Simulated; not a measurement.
**The g tensor of KNiF3, calculated**

Aim: the g tensor that the resonance of KNiF3 should show and the anisotropy of its spins, with the hyperfine coupling at the magnetic ion.

Calculated with an electronic-structure code; DFT, PBE+U, plane-wave PAW, PAW set soft_2, collinear spin, scalar-relativistic.

The database entry behind the starting cell differs from later determinations by our own check (about 0.35 % short), so it need not match the best structure at ambient conditions.

### 1. The starting structure

The structure is cubic, space group Pm-3m (No. 221). The conventional cell has a = 4.000 Å, b = 4.000 Å, c = 4.000 Å, α = 90.00°, β = 90.00°, γ = 90.00°. Nearest to Ni lie 6 F at 2.00 Å. Nearest to K lie 12 F at 2.83 Å. Nearest to F lie 2 Ni at 2.00 Å and 4 K at 2.83 Å. Farther neighbours and most contacts between anions are not listed.

Structure file:

```cif
data_structure
_symmetry_space_group_name_H-M 'P 1'
_symmetry_Int_Tables_number 1
_cell_length_a 4.0000
_cell_length_b 4.0000
_cell_length_c 4.0000
_cell_angle_alpha 90.000
_cell_angle_beta 90.000
_cell_angle_gamma 90.000
_cell_volume 64.00
loop_
_atom_site_label
_atom_site_type_symbol
_atom_site_fract_x
_atom_site_fract_y
_atom_site_fract_z
_atom_site_occupancy
Ni1 Ni 0.50000 0.50000 0.50000 1
K2 K 0.00000 0.00000 0.00000 1
F3 F 0.50000 0.00000 0.50000 1
F4 F 0.00000 0.50000 0.50000 1
F5 F 0.50000 0.50000 0.00000 1
```

The structure is an entry of the Crystallography Open Database, the ideal cubic form, which may be a high-temperature or averaged one.

The primitive cell that is run holds one Ni ion, whose images are parallel to it.

### 2. Ground state and spin-orbit pass

One collinear run gives the spin density, also at the nuclei; a second pass then couples the two spin channels by spin-orbit coupling for several directions of the moment, which gives orbital moments and direction energies. U = 5 eV on Ni is meant to offset the tendency of semilocal functionals to spread the spin.

input.yaml

```yaml
crystal:
  lattice:
    - [4.0, 0.0, 0.0]
    - [0.0, 4.0, 0.0]
    - [0.0, 0.0, 4.0]
  atoms:
    - { symbol: Ni, position: [0.5, 0.5, 0.5], spin: 2.0 }
    - { symbol: K, position: [0.0, 0.0, 0.0] }
    - { symbol: F, position: [0.5, 0.0, 0.5] }
    - { symbol: F, position: [0.0, 0.5, 0.5] }
    - { symbol: F, position: [0.5, 0.5, 0.0] }
magnetization:
  spin_polarized: true
kpoints:
  mp_grid: { grid: [5, 5, 5] }
scf:
  lower_state_search: "off"
  occupations: { method: fermi_dirac, width: 0.01 }
hamiltonian:
  xc: pbe
  hubbard: [{ species: Ni, l: d, u_eff: 5 }]
output:
  efg:
    contact_densities: true
    quadrupole_moments_barn: { Ni: 0.162, K: 0.0603 }
  forces: true
  eigenstates:
    nscf_kmesh: { grid: [5, 5, 5] }
    top_band: c39
    magnetocrystalline_anisotropy:
      directions:
# [... lines on directions and stored grids left out ...]
```

On the command line:

```console
dft run input.yaml --threads 2 --pin off --max-ram 5120MiB --backend cpu --events-out ev --progress --plain --runs-dir out
```

Numbers of over 12 decimals in the logs are rounded to 6 here.

The log of the run:

```text
[...]
Engine: dft, aarch64-unknown-linux-gnu
Pseudopotentials: kind: paw
Pseudopotential: Ni, paw, valence charge 18, recommended cutoff 420 eV (normal), Ni.paw
Pseudopotential: K, paw, valence charge 9, recommended cutoff 420 eV (normal), K.paw
Pseudopotential: F, paw, valence charge 7, recommended cutoff 420 eV (normal), F.paw
Functional definition: PBE
  parameter kappa = 0.804
  parameter beta = 0.066725
  exchange = pbe_x(kappa = kappa, mu = beta*pi^2/3)
  correlation = pbe_c(beta = beta)
Crystal: 5 atoms, lattice volume = 64.000 Å³
Basis set: ecut = 420 eV, 1237 PW (Γ), exchange–correlation on 54×54×54 points (8 copies of the dense FFT grid, shifted against one another)
Bands: 30, of which v1, the nominal top of the filled ones, is band 24 counted from 1 (23 counted from 0)
Symmetry: 48 space group operations
Space group: Pm-3m (ITA 221), of the structure as read, at distance tolerance 4.0e-5 Å
Magnetic group: BNS 221.92 (UNI 1594), of the structure as read, at distance tolerance 4.0e-5 Å
k-points: 10 of 125
Non-local potential: Ni, projectors of the file, l = 0: 3, l = 1: 2, l = 2: 3, l = 3: 1
Non-local potential: K, projectors of the file, l = 0: 3, l = 1: 2, l = 2: 2
Non-local potential: F, projectors of the file, l = 0: 2, l = 1: 2, l = 2: 1
PAW form: soft (Blöchl's): semilocal exchange-correlation on the pseudo side does not see the compensation charge
PAW one-centre angular grid: Ni, 590 points (default); XC on 64 Gauss nodes
PAW one-centre angular grid: K, 110 points (default); XC on 64 Gauss nodes
PAW one-centre angular grid: F, 110 points (default); XC on 64 Gauss nodes
Initial density: superposition of atomic densities (chi_scale 0.1, normalization cell, long waves kept (reshape's long-wave potential 0.00 eV rms))
Starting moments: Σ|m| = 2 μB on 1 of 5 sites
Initial wavefunctions: pseudopotential atomic-orbital guess
Functional: x = pbe(κ = 0.804, μ = 0.219515), c = pbe(β = 0.066725)
SCF iter   1: F=—  HF=-9821.662204 eV  |F-HF|=—  |Δ(HF+E_count)|=         —  Δρ=3.32e-1 (↑1.37e-1 ↓3.32e-1)  dr2=1.02e2  dr2_m=7.58e0  M=0.464 μB ∫|m|=0.465 μB  β_m=0.30  ethr=3.10e-3  ⟨swp⟩=6.7  Hψ=2622  notcnv=0
preconditioner: auto → Kerker (q_TF=auto, 2.601 Å⁻¹)  [metal: Δε(μ)=0.018 eV  Ē_g=15.339 eV  σ=0.010 eV  W_gap=0.39  n_scr=18 (ndim 8)  ℏωp=28.6 eV  f_vac=0.014  D(μ)=14.85/eV (n_scr^D=304)]
spin=Collinear: Kerker preconditioning applied to the charge; magnetization (m = ρ↑ − ρ↓) channel mixes plain (no charge-response kernel on spin).
SCF iter   2: F=—  HF=-9803.065789 eV  |F-HF|=—  |Δ(HF+E_count)|=    1.86e1  Δρ=7.56e-2 (↑5.46e-2 ↓7.56e-2)  dr2=3.54e0  dr2_m=1.52e0  M=1.181 μB ∫|m|=1.196 μB  β_m=0.30  ethr=3.10e-3  ⟨swp⟩=3.6  Hψ=1634  notcnv=0  defer=23
Mixer restart at iter 2: flushing history
preconditioner: auto → Resta (q_TF=auto, 2.601 Å⁻¹)  ε∞=4.7  [insulator: Δε(μ)=0.091 eV  Ē_g=14.823 eV  σ=0.010 eV  W_gap=0.90  n_scr=18 (ndim 8)  ℏωp=28.6 eV  f_vac=0.014  D(μ)=1.52/eV (n_scr^D=6)  ε∞_Penn≈4.7]
spin=Collinear: Resta preconditioning applied to the charge; magnetization (m = ρ↑ − ρ↓) channel mixes plain (no charge-response kernel on spin).
spin-set hold released at iteration 2 (the charge has settled, or the pull on large starting moments outlasts its swing): the magnetisation degrees of freedom join the quasi-Newton model from the next iteration; the mixer history was flushed
SCF iter   3: F=—  HF=-9802.830300 eV  |F-HF|=—  |Δ(HF+E_count)|=   2.35e-1  Δρ=4.93e-2 (↑2.66e-2 ↓4.93e-2)  dr2=1.14e0  dr2_m=3.47e-1  M=2.000 μB ∫|m|=2.017 μB  β_m=0.41  ethr=3.10e-3  ⟨swp⟩=2.1  Hψ=1002  notcnv=0  defer=25
SCF iter   4: F=—  HF=-9803.593207 eV  |F-HF|=—  |Δ(HF+E_count)|=   7.63e-1  Δρ=3.01e-2 (↑1.57e-2 ↓3.01e-2)  dr2=4.64e-1  dr2_m=1.57e-1  M=2.000 μB ∫|m|=2.022 μB  β_m=0.67  ethr=2.37e-3  ⟨swp⟩=2.7  Hψ=1151  notcnv=0  defer=28
SCF iter   5: F=—  HF=-9804.548632 eV  |F-HF|=—  |Δ(HF+E_count)|=   9.55e-1  Δρ=2.71e-2 (↑1.01e-2 ↓2.71e-2)  dr2=4.81e-1  dr2_m=5.25e-2  M=2.000 μB ∫|m|=2.034 μB  β_m=0.61  ethr=9.66e-4  ⟨swp⟩=3.3  Hψ=1386  notcnv=0  defer=29
SCF iter   6: F=—  HF=-9804.490066 eV  |F-HF|=—  |Δ(HF+E_count)|=   5.86e-2  Δρ=1.17e-2 (↑4.34e-3 ↓1.17e-2)  dr2=6.06e-2  dr2_m=3.08e-2  M=2.000 μB ∫|m|=2.029 μB  β_m=0.75  ethr=9.66e-4  ⟨swp⟩=2.6  Hψ=1151  notcnv=0  defer=29
SCF iter   7: F=—  HF=-9804.489681 eV  |F-HF|=—  |Δ(HF+E_count)|=   3.84e-4  Δρ=5.16e-3 (↑3.54e-3 ↓5.16e-3)  dr2=1.03e-2  dr2_m=9.31e-3  M=2.000 μB ∫|m|=2.027 μB  β_m=0.87  ethr=1.26e-4  ⟨swp⟩=2.6  Hψ=945  notcnv=0  defer=27
SCF iter   8: F=—  HF=-9804.489812 eV  |F-HF|=—  |Δ(HF+E_count)|=   1.31e-4  Δρ=1.93e-3 (↑1.31e-3 ↓1.93e-3)  dr2=5.32e-4  dr2_m=1.47e-3  M=2.000 μB ∫|m|=2.027 μB  β_m=0.76  ethr=2.15e-5  ⟨swp⟩=3.1  Hψ=975  notcnv=0  defer=27
SCF iter   9: F=—  HF=-9804.490162 eV  |F-HF|=—  |Δ(HF+E_count)|=   3.50e-4  Δρ=7.43e-4 (↑7.37e-4 ↓7.43e-4)  dr2=1.79e-4  dr2_m=2.64e-4  M=2.000 μB ∫|m|=2.028 μB  β_m=0.84  ethr=1.11e-6  ⟨swp⟩=2.3  Hψ=1052  notcnv=0  defer=27
SCF iter  10: F=—  HF=-9804.490204 eV  |F-HF|=—  |Δ(HF+E_count)|=   4.28e-5  Δρ=6.13e-4 (↑3.43e-4 ↓6.13e-4)  dr2=9.29e-5  dr2_m=1.18e-4  M=2.000 μB ∫|m|=2.028 μB  β_m=0.91  ethr=3.72e-7  ⟨swp⟩=1.9  Hψ=814  notcnv=0  defer=27
SCF iter  11: F=—  HF=-9804.490230 eV  |F-HF|=—  |Δ(HF+E_count)|=   2.53e-5  Δρ=1.79e-5 (↑1.79e-5 ↓1.58e-5)  dr2=7.38e-7  dr2_m=1.38e-8  M=2.000 μB ∫|m|=2.028 μB  β_m=0.95  ethr=1.94e-7  ⟨swp⟩=2.0  Hψ=867  notcnv=0  defer=27
iter 12 met the thresholds in force, and the SCF goes on: an eigenvalue changes by 0.16 meV, over its tolerance of 0.06 meV (output.eigenvalues, Limitations)
SCF iter  12: F=-9804.490230 eV  HF=-9804.490230 eV  |F-HF|=1.37e-8  |Δ(HF+E_count)|=   4.22e-7  Δρ=4.55e-6 (↑4.55e-6 ↓4.47e-6)  dr2=3.35e-8  dr2_m=4.43e-9  M=2.000 μB ∫|m|=2.028 μB  β_m=0.98  ethr=2.08e-10  ⟨swp⟩=12.1  Hψ=4485  notcnv=0
SCF iter  13: F=-9804.490230 eV  HF=-9804.490230 eV  |F-HF|=5.78e-10  |Δ(HF+E_count)|=   1.89e-8  Δρ=1.50e-6 (↑8.31e-7 ↓1.50e-6)  dr2=1.54e-9  dr2_m=2.61e-10  M=2.000 μB ∫|m|=2.028 μB  ethr=6.98e-11  ⟨swp⟩=5.0  Hψ=3297  notcnv=0
SCF 1 converged in 13 iterations: F = -9804.490230 eV  dr2 = 1.54e-9
  greatest PAW one-centre occupation: 1.002 electrons in one spin orbital (limit 2), on the Ni atom at site 0 (counted from 0), in its partial waves of l = 1
NSCF: frozen V_eff on 10 k-points
Magnetocrystalline anisotropy: 0 of 10 k-points coupled
Magnetocrystalline anisotropy: 10 of 10 k-points coupled
WARN: output.eigenstates.magnetocrystalline_anisotropy: its error can be most of it. The directions' energies differ by 2.31e-7 eV, and taking the induced magnetisation to first order in the spin–orbit coupling leaves an estimated error of 4.02e-5 eV. Compare self-consistent runs with magnetization.spin_orbit
SCF converged after 13 iterations
an eigenvalue changed by more than its tolerance at an iteration that met the thresholds in force, so the SCF went on 1 time: the last check found none over its tolerance
Magnetization: 2.0000 μB (25.0000 up, 23.0000 down)
Absolute magnetization: 2.0271 μB (∫|ρ↑−ρ↓|, with the PAW one-centre terms)
Spin contamination: 0.0013 ħ² per cell (⟨S²⟩ above its minimum at these occupations)
Per-site moments (μB) at R_I (Å): [(1.752030, 0.825000), (-0.000480115, 1.166726), (0.053978, 0.825000), (0.053978, 0.825000), (0.053978, 0.825000)]
Free energy (F): -9804.490230 eV
Harris-Foulkes:  -9804.490230 eV  (|F-HF|=5.78e-10)
Internal energy: -9804.490230 eV  (E = F + TS)
E sigma→0 (E₀):  -9804.490230 eV
Fermi energy:    7.049923 eV
[...]
--- Forces (eV/Å), atoms counted from 1 ---
  atom   1  Ni     0.00000000    -0.00000000     0.00000000
  atom   2  K     -0.00000000     0.00000000     0.00000000
  atom   3  F      0.00000000    -0.00000000    -0.00000000
  atom   4  F      0.00000000    -0.00000000    -0.00000000
  atom   5  F      0.00000000     0.00000000    -0.00000000
  max |Σ_I F_I| component: 7.89e-29 eV/Å
--- PAW observables at the nuclei: V_zz in 10²¹ V/m², potentials from the cell's mean, atoms counted from 1 ---
  atom   1  Ni V_zz =    +0.000000   η = 0.0000   by run symmetry: forbidden   C_q = +0.0000 MHz
            electrostatic potential = -3564.234264 V   contact ρ = 130383.481428 e/Å³   contact ρ_s (e/Å³): all electrons -1.535672, valence +3.762263
  atom   2  K  V_zz =    -0.000000   η = 0.0000   by run symmetry: forbidden   C_q = -0.0000 MHz
            electrostatic potential = -2067.051942 V   contact ρ = 34766.521601 e/Å³   contact ρ_s (e/Å³): all electrons -0.010676, valence -0.010757
  atom   3  F  V_zz =   +10.805867   η = 0.0000   by run symmetry: allowed
            electrostatic potential = -738.087905 V   contact ρ = 3126.548208 e/Å³   contact ρ_s (e/Å³): all electrons +0.820463, valence +0.950778
  atom   4  F  V_zz =   +10.805867   η = 0.0000   by run symmetry: allowed
            electrostatic potential = -738.087905 V   contact ρ = 3126.548208 e/Å³   contact ρ_s (e/Å³): all electrons +0.820463, valence +0.950778
  atom   5  F  V_zz =   +10.805867   η = 0.0000   by run symmetry: allowed
            electrostatic potential = -738.087905 V   contact ρ = 3126.548208 e/Å³   contact ρ_s (e/Å³): all electrons +0.820463, valence +0.950778
--- Band table (eV; the first three rows and the last of 20) ---
[...]
Occupation matrices written to <dir>
```

The job ended after 1.9 min (2 threads of Arm Neoverse N1, shared host; peak memory 0.39 GiB; 2.3 min of CPU time).

The cell carries 2.00 μB, S = 1 on each ion. Ni (atom 1) has 6 F at 2.00 Å round it and 1.75 μB in its sphere.

The spin-orbit pass, by direction of the magnetisation (its table summed over the atoms):

| direction | energy (meV) | orbital moment (μB) | on atom 1 (μB) |
| --- | --- | --- | --- |
| [1 0 0] | 0.0000 | 0.1577 | 0.1626 |
| [0 1 0] | 0.0000 | 0.1577 | 0.1626 |
| [0 0 1] | 0.0000 | 0.1577 | 0.1626 |
| [1 1 0] | -0.0002 | 0.1577 | 0.1626 |
| [1 0 1] | -0.0002 | 0.1577 | 0.1626 |
| [0 1 1] | -0.0002 | 0.1577 | 0.1626 |
| [1 1 1] | -0.0002 | 0.1577 | 0.1626 |

With g(n) = 2.0023 + L(n)/S, L and S summed over the cell's ions (S = 1), fitted to a symmetric tensor and averaged over the point group, the principal values are:

g = 2.1600, isotropic.

The direction energies per ion, fitted to a tensor and divided by S(S − 1/2), give D = 0.

Isotropic hyperfine couplings from the spin density at the nuclei:

| atom | nucleus | atoms with this value | A_iso (MHz) |
| --- | --- | --- | --- |
| 3 | ¹⁹F | 3 | 255.5 |
| 1 | ⁶¹Ni | 1 | 45.5 |
| 2 | ³⁹K | 1 | -0.2 |

The ion's own value rests on core polarisation and comes out too small in this program at this level.

### 3. Cost against result

No level is known beforehand to be right for these quantities, so the functional, U and numerical settings are varied. All functionals run on PAW datasets made for PBE.

Times are on 2 threads of Arm Neoverse N1, shared host.

| run | mesh | time | moment (μB) | g₁ | g₂ | g₃ | D (MHz) | A_iso ⁶¹Ni (MHz) | A_iso ¹⁹F (MHz) |
| --- | --- | --- | --- | --- | --- | --- | --- | --- | --- |
| PBE+U Ni 5 eV | 5×5×5 | 1.9 min | 2.00 | 2.1600 | 2.1600 | 2.1600 | 0 | 45.5 | 255.5 |
| PBE | 5×5×5 | 69 s | 2.00 | 2.1478 | 2.1478 | 2.1478 | 0 | 38.7 | 305.2 |
| PBE+U Ni 7 eV | 5×5×5 | 68 s | 2.00 | 2.1653 | 2.1653 | 2.1653 | 0 | 47.4 | 235.8 |
| PBE+U Ni 5 eV, cutoff 350 eV | 5×5×5 | 66 s | 2.00 | 2.1604 | 2.1604 | 2.1604 | 0 | 45.5 | 254.8 |
| PBEsol+U Ni 5 eV | 5×5×5 | 67 s | 2.00 | 2.1867 | 2.1867 | 2.1867 | 0 | 48.1 | 258.5 |

### 4. A run with a fault

One setting is now spoilt on purpose, to see whether the program objects and how far the results move.

Edit input.yaml of step 2 so:

```diff
@@ -28,3 +28,3 @@
     nscf_kmesh: { grid: [5, 5, 5] }
-    top_band: c39
+    top_band: c7
     magnetocrystalline_anisotropy:
```

The log of the run:

```text
[...]
Engine: dft, aarch64-unknown-linux-gnu
Pseudopotentials: kind: paw
Pseudopotential: Ni, paw, valence charge 18, recommended cutoff 420 eV (normal), Ni.paw
Pseudopotential: K, paw, valence charge 9, recommended cutoff 420 eV (normal), K.paw
Pseudopotential: F, paw, valence charge 7, recommended cutoff 420 eV (normal), F.paw
Functional definition: PBE
  parameter kappa = 0.804
  parameter beta = 0.066725
  exchange = pbe_x(kappa = kappa, mu = beta*pi^2/3)
  correlation = pbe_c(beta = beta)
Crystal: 5 atoms, lattice volume = 64.000 Å³
Basis set: ecut = 420 eV, 1237 PW (Γ), exchange–correlation on 54×54×54 points (8 copies of the dense FFT grid, shifted against one another)
Bands: 30, of which v1, the nominal top of the filled ones, is band 24 counted from 1 (23 counted from 0)
Symmetry: 48 space group operations
Space group: Pm-3m (ITA 221), of the structure as read, at distance tolerance 4.0e-5 Å
[...]
atom   1  Ni V_zz =    -0.000000   η = 0.0000   by run symmetry: forbidden   C_q = -0.0000 MHz
            electrostatic potential = -3564.234264 V   contact ρ = 130383.481433 e/Å³   contact ρ_s (e/Å³): all electrons -1.535673, valence +3.762262
[...]
atom   4  F  V_zz =   +10.805868   η = 0.0000   by run symmetry: allowed
            electrostatic potential = -738.087905 V   contact ρ = 3126.548208 e/Å³   contact ρ_s (e/Å³): all electrons +0.820463, valence +0.950778
  atom   5  F  V_zz =   +10.805868   η = 0.0000   by run symmetry: allowed
            electrostatic potential = -738.087905 V   contact ρ = 3126.548208 e/Å³   contact ρ_s (e/Å³): all electrons +0.820463, valence +0.950778
--- Band table (eV; the first three rows and the last of 20) ---
[...]
Occupation matrices written to <dir>
Error: eigenstates: no magnetocrystalline anisotropy is made: the bands end 9.0 eV over the Fermi level, and the spin–orbit coupling is known for bands that end 20 eV over it or higher: raise output.eigenstates.top_band. The table stands
[key lines of the parts left out:]
SCF converged after 13 iterations
Magnetization: 2.0000 μB (25.0000 up, 23.0000 down)
Free energy (F): -9804.490230 eV
Fermi energy:    7.049923 eV
```

Wall time 9.2 s (2 threads); peak memory 0.39 GiB.

The run ended with the error above. The fault: the empty bands end far under 20 eV over the Fermi level. The fix: ask for empty bands up to 20 eV above the Fermi level.

### 5. Summary of results

```json
{"spin": "S = 1 on Ni (as for Ni²⁺ d⁸), 6 F at 2.00 Å", "g": "2.1600 (isotropic)", "D": "0", "A_iso on F, atom 3": "255.5 MHz (¹⁹F)", "A_iso on Ni, atom 1": "45.5 MHz (⁶¹Ni)", "A_iso on K, atom 2": "-0.2 MHz (³⁹K), unsettled: -0.2 to -0.1 over the runs"}
```

In words: As a paramagnet of local spins, KNiF3 has S = 1 on each ion and g = 2.1600 (isotropic), with D = 0 by symmetry (PBE+U Ni 5 eV); the run puts the contact coupling on Ni at 45 MHz. The shift is positive: in a shell more than half full the orbital moment adds to the spin. The mean g shift is +0.146 at U = 0 eV, +0.158 at U = 5 eV and +0.163 at U = 7 eV. The run with cutoff 350 eV moves g by 0.0004. Over the levels the principal g values move by up to 0.0389. Orbital moments are counted in the atomic spheres alone, and such calculations usually give late ions like this one too small a g shift. The contact coupling of a d ion comes from core polarisation, which the runs underestimate, at times by more than half, by the functional and perhaps by the program's treatment of the core; the orbital part of the hyperfine coupling isn't included. The parallel pattern is a device, not a claim about the crystal's order. In it the couplings also hold the fields sent by neighbouring ions, which cancel in part in other patterns, so they aren't those of a dilute ion.

[Logs are printed without paths, hosts, clocks, repeated set-up lines and the standing remarks that a program may print on its own settings, such as how far it seeks lower states.]

[Hosts, paths, dates, database ids (printed as entryN), source tags and the programs' standing remarks are cut or masked in the printed files.]

[A later check with an all-electron program, on Mn²⁺ in one crystal, gave about the same coupling, so for Mn the shortfall against experiment is probably not the program's treatment of the core; other ions were not checked so.]
